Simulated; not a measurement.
**The interstitial O_i (void) in AlN (F-43m) at charge 0**

One charge state (0) of a interstitial in AlN (F-43m), run in a cell of 54 host atoms with 1 O put in.

Program: an electronic-structure code. Level of theory: plane-wave PAW DFT, r2SCAN; relaxation and single points of a defect supercell. Results are calculated unless marked as measured.

**1. Set-up**

The cell holds 55 atoms: 27 Al, 27 N and 1 O. Cell: a = 9.269 Å, b = 9.269 Å, c = 9.269 Å, α = 60.0°, β = 60.0°, γ = 60.0°. It derives from AlN (space group F-43m). Nearest the centre at fractional (0.167, 0.833, 0.833): O55 at 0.00 Å, N18 at 1.89 Å, N36 at 1.89 Å, N14 at 1.89 Å, N6 at 1.89 Å, Al35 at 2.18 Å, Al31 at 2.18 Å, Al23 at 2.18 Å.

As a file:

```xyz
55
Lattice="0.0000 6.5542 6.5542 6.5542 0.0000 6.5542 6.5542 6.5542 0.0000" Properties=species:S:1:pos:R:3 pbc="T T T"
Al    0.0000    0.0000    0.0000
N     1.0924    1.0924    1.0924
Al    2.1847    2.1847    0.0000
N     3.2771    3.2771    1.0924
Al    4.3695    4.3695    0.0000
N     5.4618    5.4618    1.0924
Al    2.1847    0.0000    2.1847
N     3.2771    1.0924    3.2771
Al    4.3695    2.1847    2.1847
N     5.4618    3.2771    3.2771
Al    6.5542    4.3695    2.1847
N     7.6466    5.4618    3.2771
Al    4.3695    0.0000    4.3695
N     5.4618    1.0924    5.4618
Al    6.5542    2.1847    4.3695
N     7.6466    3.2771    5.4618
Al    8.7389    4.3695    4.3695
N     9.8313    5.4618    5.4618
Al    0.0000    2.1847    2.1847
N     1.0924    3.2771    3.2771
Al    2.1847    4.3695    2.1847
N     3.2771    5.4618    3.2771
Al    4.3695    6.5542    2.1847
N     5.4618    7.6466    3.2771
Al    2.1847    2.1847    4.3695
N     3.2771    3.2771    5.4618
Al    4.3695    4.3695    4.3695
N     5.4618    5.4618    5.4618
Al    6.5542    6.5542    4.3695
N     7.6466    7.6466    5.4618
Al    4.3695    2.1847    6.5542
N     5.4618    3.2771    7.6466
Al    6.5542    4.3695    6.5542
N     7.6466    5.4618    7.6466
Al    8.7389    6.5542    6.5542
N     9.8313    7.6466    7.6466
Al    0.0000    4.3695    4.3695
N     1.0924    5.4618    5.4618
Al    2.1847    6.5542    4.3695
N     3.2771    7.6466    5.4618
Al    4.3695    8.7389    4.3695
N     5.4618    9.8313    5.4618
Al    2.1847    4.3695    6.5542
N     3.2771    5.4618    7.6466
Al    4.3695    6.5542    6.5542
N     5.4618    7.6466    7.6466
Al    6.5542    8.7389    6.5542
N     7.6466    9.8313    7.6466
Al    4.3695    4.3695    8.7389
N     5.4618    5.4618    9.8313
Al    6.5542    6.5542    8.7389
N     7.6466    7.6466    9.8313
Al    8.7389    8.7389    8.7389
N     9.8313    9.8313    9.8313
O    10.9236    6.5542    6.5542
```

Screening for the image-charge correction: ε∞ = 4.64, ε0 = 8.51, computed on the host (DFPT, PBEsol, on the r2SCAN cell), and a cell off the functional's own equilibrium shifts the ionic part.

The cell's shortest repeat is 9.3 Å.

**2. Relaxation, r2SCAN**

Random displacements of about 0.05 Å break the site symmetry at the start, so that the relaxation can reach a distorted minimum if there is one. Forces are taken at one point at (¼, ¼, ¼).

q0.relax/input.yaml reads:

```yaml
crystal:
  lattice:
    - [0.0, 2.18472995, 2.18472995]
    - [2.18472995, 0.0, 2.18472995]
    - [2.18472995, 2.18472995, 0.0]
  atoms:
    - { symbol: Al, position: [0.0, 0.0, 0.0] }
    - { symbol: "N", position: [0.25, 0.25, 0.25] }
  supercell: [3, 3, 3]
  defects:
    - { interstitial: { symbol: O, position: [0.166667, 0.833333, 0.833333] } }
basis:
  ecutwfc: 500
  xc_grid: 2
hamiltonian:
  xc: r2scan
  pseudopotentials: { kind: paw, paw: { folder: soft_1 } }
kpoints:
  mp_grid: { grid: [1, 1, 1], shift: [0.25, 0.25, 0.25] }
scf:
  occupations: { method: fixed }
  max_iter: 80
output:
  forces: true
  charged_corrections: { epsilon: 4.64, static_epsilon: 8.51 }
relax:
  f_tol: 0.02
  max_steps: 80
  random_displacement: { amplitude: 0.05, seed: 4717 }
checkpoint:
  write: "../q0.relax.run"
  compress: false
  write_wavefunctions: true
  write_every: 100000
```

The run is started by

```sh
> dft run input.yaml --threads 4 --pin off --max-ram 7536MiB --backend cpu --events-out ev --progress --plain --runs-dir out
```

Numbers of over 12 decimals in the logs are rounded to 6 here.

Log:

```text
[... repeated set-up lines and file paths are left out, and long positions are rounded to six places ...]
Engine: dft, aarch64-unknown-linux-gnu
Pseudopotentials: kind: paw
Pseudopotential: Al, paw, valence charge 3, recommended cutoff 500 eV (meta_gga), soft_1/Al.paw
Pseudopotential: N, paw, valence charge 5, recommended cutoff 500 eV (meta_gga), soft_1/N.paw
Pseudopotential: O, paw, valence charge 6, recommended cutoff 500 eV (meta_gga), soft_1/O.paw
Functional definition: r2SCAN
  parameter k0 = 0.174
  parameter k1 = 0.065
  parameter a1 = 4.9479
  exchange = r2scan_x(k0 = k0, k1 = k1, a1 = a1)
  correlation = r2scan_c
Crystal: 55 atoms, lattice volume = 563.102 Å³
Basis set: ecut = 500 eV, 14331 PW (Γ), exchange–correlation on 144×144×144 points (8 copies of the dense FFT grid, shifted against one another)
Bands: 166, of which v1, the nominal top of the filled ones, is band 111 counted from 1 (110 counted from 0)
Symmetry: 1 space group operations
k-points: 1
Non-local potential: Al, projectors of the file, l = 0: 2, l = 1: 2, l = 2: 1
Non-local potential: N, projectors of the file, l = 0: 2, l = 1: 2, l = 2: 1
Non-local potential: O, projectors of the file, l = 0: 2, l = 1: 2, l = 2: 1
PAW form: soft (Blöchl's): semilocal exchange-correlation on the pseudo side does not see the compensation charge
PAW frozen core: Al, regenerated for the run's functional (the file was generated under x = pbe(κ = 0.804, μ = 0.219515), c = pbe(β = 0.066725))
PAW frozen core: N, regenerated for the run's functional (the file was generated under x = pbe(κ = 0.804, μ = 0.219515), c = pbe(β = 0.066725))
PAW frozen core: O, regenerated for the run's functional (the file was generated under x = pbe(κ = 0.804, μ = 0.219515), c = pbe(β = 0.066725))
PAW one-centre angular grid: Al, 302 points (default); XC on 160 Gauss nodes
PAW one-centre angular grid: N, 302 points (default); XC on 160 Gauss nodes
PAW one-centre angular grid: O, 302 points (default); XC on 160 Gauss nodes
Initial density: superposition of atomic densities (chi_scale 0.1, normalization cell, long waves kept (reshape's long-wave potential 0.33 eV rms))
Initial wavefunctions: pseudopotential atomic-orbital guess
Functional: x = r2scan, c = r2scan; τ floored in thin density (d = 2e-4 eV/Å³)
SCF iter   1: F=—  HF=-25652.696143 eV  |F-HF|=—  |Δ(HF+E_count)|=         —  Δρ=1.43e-1  dr2=1.45e2  dr2_τ=1.55e1  ethr=3.10e-3  ⟨swp⟩=5.0  Hψ=532  notcnv=0  defer=53
preconditioner: auto → Resta (q_TF=auto, 2.336 Å⁻¹)  ε∞=3.3  [insulator: Δε(μ)=0.125 eV  Ē_g=15.228 eV  n_scr=112 (ndim 8)  ℏωp=23.3 eV  f_vac=0.000  ε∞_Penn≈3.3]
SCF iter   2: F=—  HF=-25619.325914 eV  |F-HF|=—  |Δ(HF+E_count)|=    3.34e1  Δρ=6.47e-2  dr2=1.77e1  dr2_τ=4.10e0  ethr=3.10e-3  ⟨swp⟩=4.0  Hψ=298  notcnv=0  defer=52
SCF iter   3: F=—  HF=-25621.633290 eV  |F-HF|=—  |Δ(HF+E_count)|=    2.31e0  Δρ=4.37e-2  dr2=9.42e0  dr2_τ=1.01e0  ethr=3.10e-3  ⟨swp⟩=3.0  Hψ=293  notcnv=0  defer=50
SCF iter   4: F=—  HF=-25620.875862 eV  |F-HF|=—  |Δ(HF+E_count)|=   7.57e-1  Δρ=2.98e-2  dr2=3.22e0  dr2_τ=3.00e-1  ethr=3.10e-3  ⟨swp⟩=3.0  Hψ=264  notcnv=0  defer=50
SCF iter   5: F=—  HF=-25621.296775 eV  |F-HF|=—  |Δ(HF+E_count)|=   4.21e-1  Δρ=2.94e-2  dr2=4.09e0  dr2_τ=3.45e-1  ethr=1.45e-3  ⟨swp⟩=3.0  Hψ=232  notcnv=0  defer=51
SCF iter   6: F=—  HF=-25620.953114 eV  |F-HF|=—  |Δ(HF+E_count)|=   3.44e-1  Δρ=2.28e-2  dr2=1.69e0  dr2_τ=3.85e-2  ethr=1.45e-3  ⟨swp⟩=2.0  Hψ=175  notcnv=0  defer=53
SCF iter   7: F=—  HF=-25620.856000 eV  |F-HF|=—  |Δ(HF+E_count)|=   9.71e-2  Δρ=1.73e-2  dr2=7.66e-1  dr2_τ=5.14e-2  ethr=7.63e-4  ⟨swp⟩=2.0  Hψ=117  notcnv=0  defer=50
SCF iter   8: F=—  HF=-25620.844369 eV  |F-HF|=—  |Δ(HF+E_count)|=   1.16e-2  Δρ=1.35e-2  dr2=7.93e-1  dr2_τ=3.74e-2  ethr=3.45e-4  ⟨swp⟩=2.0  Hψ=117  notcnv=0  defer=50
SCF iter   9: F=—  HF=-25620.898751 eV  |F-HF|=—  |Δ(HF+E_count)|=   5.44e-2  Δρ=1.89e-2  dr2=1.27e0  dr2_τ=7.54e-2  ethr=3.45e-4  ⟨swp⟩=2.0  Hψ=117  notcnv=0  defer=50
SCF iter  10: F=—  HF=-25620.890197 eV  |F-HF|=—  |Δ(HF+E_count)|=   8.55e-3  Δρ=1.85e-2  dr2=1.24e0  dr2_τ=3.09e-2  ethr=3.45e-4  ⟨swp⟩=2.0  Hψ=175  notcnv=0  defer=50
SCF iter  11: F=—  HF=-25620.848718 eV  |F-HF|=—  |Δ(HF+E_count)|=   4.15e-2  Δρ=1.52e-2  dr2=7.93e-1  dr2_τ=2.55e-2  ethr=3.45e-4  ⟨swp⟩=2.0  Hψ=117  notcnv=0  defer=50
SCF iter  12: F=—  HF=-25620.846674 eV  |F-HF|=—  |Δ(HF+E_count)|=   2.04e-3  Δρ=2.11e-2  dr2=1.53e0  dr2_τ=7.60e-2  ethr=3.45e-4  ⟨swp⟩=2.0  Hψ=117  notcnv=0  defer=50
SCF iter  13: F=—  HF=-25620.842018 eV  |F-HF|=—  |Δ(HF+E_count)|=   4.66e-3  Δρ=1.87e-2  dr2=1.21e0  dr2_τ=3.20e-2  ethr=3.45e-4  ⟨swp⟩=2.0  Hψ=117  notcnv=0  defer=50
SCF iter  14: F=—  HF=-25620.839192 eV  |F-HF|=—  |Δ(HF+E_count)|=   2.83e-3  Δρ=1.35e-2  dr2=6.52e-1  dr2_τ=4.12e-2  ethr=3.45e-4  ⟨swp⟩=1.0  Hψ=116  notcnv=0  defer=50
SCF iter  15: F=—  HF=-25620.837079 eV  |F-HF|=—  |Δ(HF+E_count)|=   2.11e-3  Δρ=1.23e-2  dr2=5.34e-1  dr2_τ=1.07e-2  ethr=2.94e-4  ⟨swp⟩=2.0  Hψ=117  notcnv=0  defer=50
SCF iter  16: F=—  HF=-25620.835325 eV  |F-HF|=—  |Δ(HF+E_count)|=   1.75e-3  Δρ=8.31e-3  dr2=2.61e-1  dr2_τ=2.02e-2  ethr=2.41e-4  ⟨swp⟩=1.0  Hψ=116  notcnv=0  defer=50
SCF iter  17: F=—  HF=-25620.838992 eV  |F-HF|=—  |Δ(HF+E_count)|=   3.67e-3  Δρ=1.68e-2  dr2=1.02e0  dr2_τ=2.85e-2  ethr=1.18e-4  ⟨swp⟩=2.0  Hψ=117  notcnv=0  defer=50  recentre
SCF iter  18: F=—  HF=-25620.835415 eV  |F-HF|=—  |Δ(HF+E_count)|=   3.58e-3  Δρ=7.65e-3  dr2=2.24e-1  dr2_τ=6.09e-3  ethr=1.18e-4  ⟨swp⟩=1.0  Hψ=116  notcnv=0  defer=50
SCF iter  19: F=—  HF=-25620.837074 eV  |F-HF|=—  |Δ(HF+E_count)|=   1.66e-3  Δρ=1.31e-2  dr2=6.31e-1  dr2_τ=2.45e-2  ethr=1.01e-4  ⟨swp⟩=1.0  Hψ=116  notcnv=0  defer=50  recentre
SCF iter  20: F=—  HF=-25620.837143 eV  |F-HF|=—  |Δ(HF+E_count)|=   6.87e-5  Δρ=1.34e-2  dr2=6.61e-1  dr2_τ=2.75e-2  ethr=1.01e-4  ⟨swp⟩=1.0  Hψ=116  notcnv=0  defer=50
SCF iter  21: F=—  HF=-25620.836664 eV  |F-HF|=—  |Δ(HF+E_count)|=   4.79e-4  Δρ=1.21e-2  dr2=5.46e-1  dr2_τ=2.27e-2  ethr=1.01e-4  ⟨swp⟩=1.0  Hψ=116  notcnv=0  defer=50
SCF iter  22: F=—  HF=-25620.834938 eV  |F-HF|=—  |Δ(HF+E_count)|=   1.73e-3  Δρ=2.47e-3  dr2=1.72e-2  dr2_τ=8.79e-4  ethr=1.01e-4  ⟨swp⟩=1.0  Hψ=116  notcnv=0  defer=50
SCF iter  23: F=—  HF=-25620.834876 eV  |F-HF|=—  |Δ(HF+E_count)|=   6.15e-5  Δρ=1.72e-3  dr2=1.17e-2  dr2_τ=5.34e-4  ethr=7.75e-6  ⟨swp⟩=1.0  Hψ=116  notcnv=0  defer=50
SCF iter  24: F=—  HF=-25620.834929 eV  |F-HF|=—  |Δ(HF+E_count)|=   5.24e-5  Δρ=3.93e-3  dr2=6.00e-2  dr2_τ=2.28e-3  ethr=5.28e-6  ⟨swp⟩=1.0  Hψ=116  notcnv=0  defer=50  recentre
[...]
relax step   4: F+E_penalty+E_count = -25627.02065562 eV  Δ(F+E_penalty+E_count) = -1.253e0 eV  max|allowed force component| = 2.035e0 eV/Å  Δτ_max = 0.1951 Å  (6 SCF iters, dr2 threshold 1.00e-4 eV, accepted)
relax step   5: F+E_penalty+E_count = -25627.83379876 eV  Δ(F+E_penalty+E_count) = -8.131e-1 eV  max|allowed force component| = 3.219e0 eV/Å  Δτ_max = 0.1947 Å  (6 SCF iters, dr2 threshold 1.00e-4 eV, accepted)
relax step   6: F+E_penalty+E_count = -25628.72108012 eV  Δ(F+E_penalty+E_count) = -8.873e-1 eV  max|allowed force component| = 1.863e0 eV/Å  Δτ_max = 0.2000 Å  (6 SCF iters, dr2 threshold 1.00e-4 eV, accepted)
relax step   7: F+E_penalty+E_count = -25629.46944020 eV  Δ(F+E_penalty+E_count) = -7.484e-1 eV  max|allowed force component| = 2.024e0 eV/Å  Δτ_max = 0.1959 Å  (6 SCF iters, dr2 threshold 1.00e-4 eV, accepted)
relax step   8: F+E_penalty+E_count = -25629.80350343 eV  Δ(F+E_penalty+E_count) = -3.341e-1 eV  max|allowed force component| = 5.388e-1 eV/Å  Δτ_max = 0.2000 Å  (6 SCF iters, dr2 threshold 1.00e-4 eV, accepted)
relax step   9: F+E_penalty+E_count = -25629.86579352 eV  Δ(F+E_penalty+E_count) = -6.229e-2 eV  max|allowed force component| = 2.103e-1 eV/Å  Δτ_max = 0.0593 Å  (5 SCF iters, dr2 threshold 2.06e-5 eV, accepted)
relax step  10: F+E_penalty+E_count = -25629.86904445 eV  Δ(F+E_penalty+E_count) = -3.251e-3 eV  max|allowed force component| = 1.005e-1 eV/Å  Δτ_max = 0.0581 Å  (6 SCF iters, dr2 threshold 3.14e-6 eV, accepted)
relax step  11: F+E_penalty+E_count = -25629.86898839 eV  Δ(F+E_penalty+E_count) = +5.606e-5 eV  max|allowed force component| = 1.715e-1 eV/Å  Δτ_max = 0.0734 Å  (6 SCF iters, dr2 threshold 1.54e-6 eV, rejected (line search))
relax step  12: F+E_penalty+E_count = -25629.86904479 eV  Δ(F+E_penalty+E_count) = -3.445e-7 eV  max|allowed force component| = 1.001e-1 eV/Å  Δτ_max = 0.0000 Å  (7 SCF iters, accepted)
relax step  13: F+E_penalty+E_count = -25629.86896945 eV  Δ(F+E_penalty+E_count) = +7.535e-5 eV  max|allowed force component| = 1.718e-1 eV/Å  Δτ_max = 0.0739 Å  (6 SCF iters, dr2 threshold 2.29e-6 eV, rejected (line search))
relax step  14: F+E_penalty+E_count = -25629.87110919 eV  Δ(F+E_penalty+E_count) = -2.064e-3 eV  max|allowed force component| = 2.464e-2 eV/Å  Δτ_max = 0.0355 Å  (7 SCF iters, accepted)
SCF iter   1: F=—  HF=-25629.869731 eV  |F-HF|=—  |Δ(HF+E_count)|=         —  Δρ=1.03e-3  dr2=2.04e-3  dr2_τ=1.80e-2  ethr=1.01e-5  ⟨swp⟩=5.0  Hψ=332  notcnv=0  defer=53
SCF iter   2: F=—  HF=-25629.871396 eV  |F-HF|=—  |Δ(HF+E_count)|=   1.66e-3  Δρ=5.43e-4  dr2=5.96e-4  dr2_τ=3.07e-5  ethr=9.18e-7  ⟨swp⟩=2.0  Hψ=287  notcnv=0  defer=53
SCF iter   3: F=—  HF=-25629.871458 eV  |F-HF|=—  |Δ(HF+E_count)|=   6.22e-5  Δρ=9.90e-5  dr2=3.75e-5  dr2_τ=9.85e-6  ethr=2.68e-7  ⟨swp⟩=2.0  Hψ=226  notcnv=0  defer=51
SCF iter   4: F=—  HF=-25629.871215 eV  |F-HF|=—  |Δ(HF+E_count)|=   2.43e-4  Δρ=3.41e-5  dr2=2.89e-6  dr2_τ=4.44e-7  ethr=1.69e-8  ⟨swp⟩=2.0  Hψ=226  notcnv=0  defer=51
SCF iter   5: F=—  HF=-25629.871217 eV  |F-HF|=—  |Δ(HF+E_count)|=   2.12e-6  Δρ=1.10e-5  dr2=4.43e-7  dr2_τ=4.96e-8  ethr=1.30e-9  ⟨swp⟩=2.0  Hψ=226  notcnv=0  defer=51
SCF iter   6: F=-25629.871218 eV  HF=-25629.871218 eV  |F-HF|=2.35e-8  |Δ(HF+E_count)|=   2.96e-7  Δρ=2.98e-6  dr2=3.97e-8  dr2_τ=6.13e-9  ethr=4.50e-11  ⟨swp⟩=4.0  Hψ=475  notcnv=0
SCF 15 converged in 6 iterations: F = -25629.871218 eV  dr2 = 3.97e-8
relax step  15: F+E_penalty+E_count = -25629.87121756 eV  Δ(F+E_penalty+E_count) = -1.084e-4 eV  max|allowed force component| = 1.309e-2 eV/Å  Δτ_max = 0.0210 Å  (6 SCF iters, accepted)
NSCF: frozen V_eff on 1 k-points
the band table was solved once a step of the walk had ended and its energy, with any forces and stress, was formed, with the checks that follow a solve (988 applications of the Hamiltonian). They found nothing against the state; [...]
iter 1 solved again at ethr=1.80e-11 eV; its pass at ethr=3.10e-3 eV (dr2=3.99e-8 eV) is discarded
SCF iter   1: F=—  HF=-25629.871218 eV  |F-HF|=—  |Δ(HF+E_count)|=         —  Δρ=2.98e-6  dr2=3.97e-8  dr2_τ=6.13e-9  ethr=1.80e-11  ⟨swp⟩=1.0  Hψ=461  notcnv=0
SCF iter   2: F=-25629.871218 eV  HF=-25629.871218 eV  |F-HF|=1.11e-9  |Δ(HF+E_count)|=   6.82e-9  Δρ=8.24e-7  dr2=2.67e-9  dr2_τ=8.72e-10  ethr=1.79e-11  ⟨swp⟩=4.0  Hψ=393  notcnv=0
SCF 16 converged in 2 iterations: F = -25629.871218 eV  dr2 = 2.67e-9
NSCF: frozen V_eff on 1 k-points
the band table was solved once a step of the walk had ended and its energy, with any forces and stress, was formed, with the checks that follow a solve (642 applications of the Hamiltonian). They found nothing against the state; [...]
SCF converged after 2 iterations
Free energy (F): -25629.871218 eV
Harris-Foulkes:  -25629.871218 eV  (|F-HF|=1.11e-9)
Internal energy: -25629.871218 eV  (E = F + TS)
E sigma→0 (E₀):  -25629.871218 eV
Fermi energy:    7.190585 eV
--- Per-component energies (eV) ---
  E_band       = 324.436244
  E_kinetic    = 4453.025789
  E_local      = -6164.762130  (includes V_loc(G=0)·N_el)
  E_nonlocal   = 1231.465358
  E_hartree    = 2315.497521
  E_xc         = -2675.081369
  E_vxc        = -3290.486219  (∫ρ·V_xc dr)
  E_paw        = -16501.977563  (= ΣΔE_a)
  E_vpaw       = -712.229466  (= ΣTr[D̂ρ^β])
  E_aug_tail   = 0.000115  (compensation charges beyond the density's cutoff)
  E_vtau       = 176.428231  (kinetic-family band-sum trace: ∫τ·v_τ [+ j·A + Jᵃ·Aᵃ] dr)
  E_ewald      = -8285.585829
  E_core_change = -2.453109  (= ΣΔE_core)
  E_smearing   = -0.000000  (= −TS)
  E_closure    = 0.000000  (closes the sum)
  Σ components = -25629.871218   (vs F -25629.871218, Δ=0.00e0)
--- Forces (eV/Å), atoms counted from 1 ---
  atom   1  Al     0.00146884     0.00752525     0.00475358
  atom   2  N     -0.00512938     0.00306598    -0.00496477
  [... 2 atoms left out ...]
  atom   5  Al     0.00638264     0.00571228     0.00112106
  atom   6  N     -0.00003050    -0.00260280    -0.00110055
  [... 6 atoms left out ...]
  atom  13  Al     0.00183422     0.00838734     0.00641775
  atom  14  N      0.00570881    -0.00520186    -0.00012137
  [... 3 atoms left out ...]
  atom  18  N     -0.00773253     0.00223154    -0.00315956
  [... 4 atoms left out ...]
  atom  23  Al     0.00499880    -0.00046907    -0.00108422
  [... 7 atoms left out ...]
  atom  31  Al     0.00369366    -0.00973535    -0.00688920
  [... 3 atoms left out ...]
  atom  35  Al     0.00938845    -0.00078698     0.00444363
  atom  36  N     -0.00778760     0.00400244     0.00159141
  [... 18 atoms left out ...]
  atom  55  O     -0.00251230     0.00236929     0.00397583
  max |Σ_I F_I| component: 2.89e-2 eV/Å
--- Band table (eV) ---
  k-point 0: bands = ["-14.5498", "-8.7473", "-8.0394", "-7.8135", [... 158 left out ...] "18.4516", "18.6702", "18.8205", "19.0124"]
--- Relaxed structure (15 steps of the walk, 13 accepted, 0 SCFs on fresh bases) ---
  F+E_penalty+E_count = -25629.87121756 eV   max|allowed force component| = 1.309e-2 eV/Å
  atoms:
    - { symbol: Al, position: [-0.011249, 0.008915, -0.000969] }
    - { symbol: N, position: [0.083253, 0.083148, 0.080217] }
    [... 2 atoms left out ...]
    - { symbol: Al, position: [-0.001316, 0.002123, 0.662475] }
    - { symbol: N, position: [0.082738, 0.082714, 0.749056] }
    [... 6 atoms left out ...]
    - { symbol: Al, position: [-0.005871, 0.671797, -0.004886] }
    - { symbol: N, position: [0.002310, 0.773002, 0.123687] }
    [... 3 atoms left out ...]
    - { symbol: N, position: [0.081616, 0.753729, 0.743633] }
    [... 4 atoms left out ...]
    - { symbol: Al, position: [0.334554, -0.001732, 0.664146] }
    [... 7 atoms left out ...]
    - { symbol: Al, position: [0.382126, 0.652855, -0.023273] }
    [... 3 atoms left out ...]
    - { symbol: Al, position: [0.333782, 0.669645, 0.662804] }
    - { symbol: N, position: [0.435014, 0.749841, 0.731249] }
    [... 18 atoms left out ...]
    - { symbol: O, position: [0.170829, 0.742068, 0.977493] }
```

It took 2.2 min on 4 threads of Arm Neoverse V1, shared host; peak memory 1.2 GiB; 8.4 min of CPU time.

Step by step:

```tsv
step	energy less that of the first step (eV)	largest force component (eV/Å)
1	0.0000	4.6242
2	-3.3594	5.8166
3	-4.9332	3.8004
4	-6.1862	2.0345
5	-6.9993	3.2192
6	-7.8866	1.8633
7	-8.6350	2.0235
8	-8.9690	0.5388
9	-9.0313	0.2103
10	-9.0346	0.1005
11	-9.0345	0.1715
12	-9.0346	0.1001
13	-9.0345	0.1718
14	-9.0366	0.0246
15	-9.0368	0.0131
```

Relaxation steps 11, 13 were tried and not accepted.

The atoms that moved most (Å, from the sites as typed, ahead of the random displacement):

```tsv
atom	dx	dy	dz	length
O55	0.348	0.973	-0.570	1.180
N14	0.417	-0.266	-0.379	0.623
Al31	-0.242	0.168	0.230	0.374
N36	-0.122	-0.002	0.120	0.172
Al15	0.088	0.070	-0.088	0.143
Al1	0.054	-0.079	-0.014	0.097
Al53	-0.061	0.004	0.058	0.084
N38	0.038	-0.072	-0.007	0.082
```

The largest force component ends at 0.0131 eV/Å, within the tolerance of 0.02 eV/Å. The energy fell by 9.04 eV, counted from the randomly displaced start.

Neighbours of O55 at the end:

```tsv
atom	distance (Å)
N14	1.477
Al31	1.701
Al13	1.956
Al1	2.233
N36	2.374
N18	2.620
N6	2.754
Al35	2.789
N26	2.809
```

Among the atoms that came to bonding distance: N14–O55 1.48 Å (from 1.89).

(Part 1 of 2 ends here.)

[Logs are printed without paths, hosts, clocks, repeated set-up lines and the standing remarks that a program may print on its own settings, such as how far it seeks lower states.]

[Hosts, paths, dates, database ids (printed as entryN), source tags and the programs' standing remarks are cut or masked in the printed files.]

[A defect's name tells the site on which it was built; relaxed atoms can leave that site.]

[For some hosts the program warned that the k-mesh of the response run may be too coarse for force constants and the static dielectric constant; such warnings are not shown here.]
